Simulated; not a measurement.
## NaFeO2: exchange against strain, a fit and a prediction

How does one exchange coupling of NaFeO2 follow strain? One row of the series is withheld as a test of the fit.

Program: an electronic-structure code. Level of theory: PBEsol with U = 4.5 eV on Fe d; plane-wave spin-polarised DFT, collinear, PAW, exchange couplings from one run's states; PAW set soft_1. Results are calculated unless marked as measured.

The database entry behind the starting cell differs from later determinations by our own check (an axis about 1.0 % short against later determinations), so it need not match the best structure at ambient conditions.

In doubt: couplings from runs with rigid moments are approximate, which bears on exchange couplings and what follows from them.

## (1) The starting structure

The structure is trigonal, space group R-3m (No. 166). The conventional cell has a = 3.019 Å, b = 3.019 Å, c = 15.934 Å, α = 90.00°, β = 90.00°, γ = 120.00°. Nearest to Na lie 6 O at 2.49 Å. Nearest to Fe lie 6 O at 1.95 Å. Nearest to O lie 3 Fe at 1.95 Å and 3 Na at 2.49 Å. Farther neighbours and most contacts between anions are not listed.

## (2) The reference run

The input, input.yaml:

```yaml
crystal:
  lattice:
    - [1.5093688722, 0.8714345246, 5.311356463]
    - [-1.5093688722, 0.8714345246, 5.311356463]
    - [0.0, -3.4857380986, 10.622712926]
  atoms:
    - { symbol: Na, position: [0.0, 0.0, 0.0] }
    - { symbol: Na, position: [0.0, 0.0, 0.5] }
    - { symbol: Fe, position: [0.5, 0.5, 0.25], spin: 3.8 }
    - { symbol: Fe, position: [0.5, 0.5, 0.75], spin: -3.8 }
    - { symbol: O, position: [0.778, 0.778, 0.389] }
    - { symbol: O, position: [0.778, 0.778, 0.889] }
    - { symbol: O, position: [0.222, 0.222, 0.111] }
    - { symbol: O, position: [0.222, 0.222, 0.611] }
magnetization:
  spin_polarized: true
kpoints:
  mp_grid: { grid: [10, 10, 5] }
  band_path:
    path:
      - [0.0, 0.0, 0.0]
      - [-0.2701892362, 0.2701892362, 0.0]
      - [-0.7298107638, -0.2701892362, -1.0]
      - [-0.5, -0.5, -1.0]
      - [0.0, 0.0, 0.0]
      - [-0.5, -0.5, -0.5]
      - [-0.7365405092, -0.2634594908, -0.5]
    npoints: 11
hamiltonian:
  xc: pbesol
  hubbard:
    sites: [{ species: Fe, l: d, u_eff: 4.5, starting_ns: occupation_matrices }]
  pseudopotentials: { kind: paw, paw: { folder: soft_1 }, xc_functional: pbe }
scf:
  occupations: { method: fermi_dirac, width: 0.05 }
  lower_state_search: "off"
output:
  write_bands: true
  eigenstates:
    nscf_kmesh: { grid: [10, 10, 5] }
    top_band: c74
    exchange_couplings: { magnetic: [{ species: Fe }], moments: rigid }
checkpoint:
  read: ground.run
```

Run with:

```bash
$ dft run input.yaml --threads 4 --pin off --max-ram 8192MiB --backend cpu --events-out ev --progress --plain --runs-dir out
```

Numbers of over 12 decimals in the logs are rounded to 6 here.

Output:

```text
[...]
k-point 1 ↑: bands = [... 33 lower, 7.8150, 7.9022, 9.0728, 9.5553, 11.5477, 11.9200, 11.9468, 12.7754, ... 8 higher]
  k-point 2 ↑: bands = [... 33 lower, 7.8598, 8.2602, 8.5519, 9.7817, 11.5072, 11.8369, 12.0260, 12.7111, ... 8 higher]
  k-point 140 ↓: bands = [... 33 lower, 7.6647, 7.9462, 8.7472, 9.7952, 11.4452, 11.8350, 11.9779, 12.6080, ... 8 higher]
Occupation matrices written to <dir>
[key lines of the parts left out:]
SCF converged after 14 iterations
Magnetization: -0.0000 μB (37.0000 up, 37.0000 down)
Free energy (F): -14088.989373 eV
Fermi energy:    10.566826 eV
```

Elapsed: 70 s, on 4 threads of Arm Neoverse V2, shared host; peak memory 2 GiB.

The state is antiferromagnetic, the couplings are taken by the formula for rigid moments, and E = −Σ J_ij e_i·e_j over ordered pairs of unit vectors. The series follows the Fe–Fe pairs at 3.02 Å that are the strongest in this run. The other runs scale the cell and the atoms with it by 1 + ε, without relaxing, and converge the same order anew.

## (3) The series

| strain ε (%) | J (meV) | mean-field temperature (K) | largest moment (μB) | cheapest rotation on the mesh | gap |
| --- | --- | --- | --- | --- | --- |
| -4 | -25 | 540 | 3.70 | negative | open |
| -2 | -21 | 454 | 3.77 | negative | open |
| -1 | -19.33 | 420 | 3.80 | negative | open |
| 0 | -17.86 | 389 | 3.82 | negative | open |
| +1 | -16.55 | 362 | 3.85 | negative | open |
| +2 | ? | ? | ? | ? | ? |
| +4 | -13.42 | 296 | 3.91 | negative | open |

The cheapest rotation is the lowest energy of a small turn of the moments; a negative one marks a state that is not the lowest by its couplings. Wanted: J at strain ε = +2 %.

## (4) The fit

J is a net of several terms, and no law is assured; as a first guess try a power of the distance, |J| ∝ d^(−n), a straight line of ln|J| against ln(1 + ε): ln|J| = a + b ln(1 + ε), with n = −b.

| x = ln(1 + ε) | y = ln\|J\| | x − x̄ | y − ȳ | fit |
| --- | --- | --- | --- | --- |
| -0.04082 | 3.219 | -0.0372 | 0.300 | 3.207 |
| -0.02020 | 3.045 | -0.0166 | 0.126 | 3.047 |
| -0.01005 | 2.962 | -0.00640 | 0.0432 | 2.968 |
| 0 | 2.883 | 0.00365 | -0.0359 | 2.890 |
| 0.009950 | 2.806 | 0.0136 | -0.112 | 2.813 |
| 0.03922 | 2.597 | 0.0429 | -0.322 | 2.586 |

With x̄ = -0.003651 and ȳ = 2.918, least squares gives b = Σ(x − x̄)(y − ȳ)/Σ(x − x̄)² = -7.763 and a = ȳ − b x̄ = 2.890. At x = 0.01980 the line gives y = 2.736, so J = -15.4 meV.

## (5) Results

```yaml
j_predicted_by_the_fit: -15.4 meV
j_of_the_withheld_run: -15.4 meV
mean_field_temperature_of_the_withheld_run: 338 K
largest_moment_of_the_withheld_run: 3.87 μB
its_cheapest_rotation_and_gap: negative, open
```

**Reading.** The fit predicts -15.4 meV, and the withheld run gave -15.4 meV: a miss of under 1 %. The line holds the rows used within 2 % of J. The mean exponent is n = 7.8; between neighbouring rows it runs from 7.2 to 8.5. In 7 of the 7 runs the program gave no Tyablikov temperature (state not lowest). In every row the state is not the lowest by its own couplings, so another order may lie lower. Where the cheapest rotation is negative the state is not the lowest by its own couplings, or nearly so, and the mean-field temperature can be that of another order; the fit is made on J alone. At constrained moments the reference run gives -11.4 meV for these pairs.

**Limits.** Computed site moments are counted inside spheres whose size follows the cell. Couplings at rigid moments can miss size and sign. Atoms were strained with the cell and not relaxed. Temperatures are mean-field values for classical spins, which lie above the model's own transition. Against total energies, these couplings put the other orders at 2.5 meV («antiferro q=(0,1/2,1/2) +−», self-consistent 0.78), 148 meV («antiferro q=(1/2,1/2,1/2) +−», self-consistent 100) and 151 meV («ferro +», self-consistent 102) a magnetic atom above «antiferro q=(0,0,1/2) +−» (free energies at a smearing of 0.05 eV; pairs out to 11.6 Å, the last 1 Å of which moves the sums by up to 0.027 meV; q in fractions of the reciprocal vectors of the smallest cell). The cell is a database entry; whether it is the phase that this substance takes at low temperature was not checked, so the results belong to this structure alone. Left out of this account: 1 Monte Carlo run that failed a check (kept pairs that miss the full mean field or do not join the spins in all directions, a cold end out of equilibrium, or a doubtful anisotropy). The program's own search for lower states was off in the run that this rests on.

[Logs and program files are shortened in this print: banners, set-up blocks, solver, clock and traceback lines can be left out without a mark of their own.]

[Logs are printed without paths, hosts, clocks, repeated set-up lines and the standing remarks that a program may print on its own settings, such as how far it seeks lower states.]

[Hosts, paths, dates, database ids (printed as entryN), source tags and the programs' standing remarks are cut or masked in the printed files.]

[Where a cell is said to come from a database of computed structures, the database is the Materials Project.]
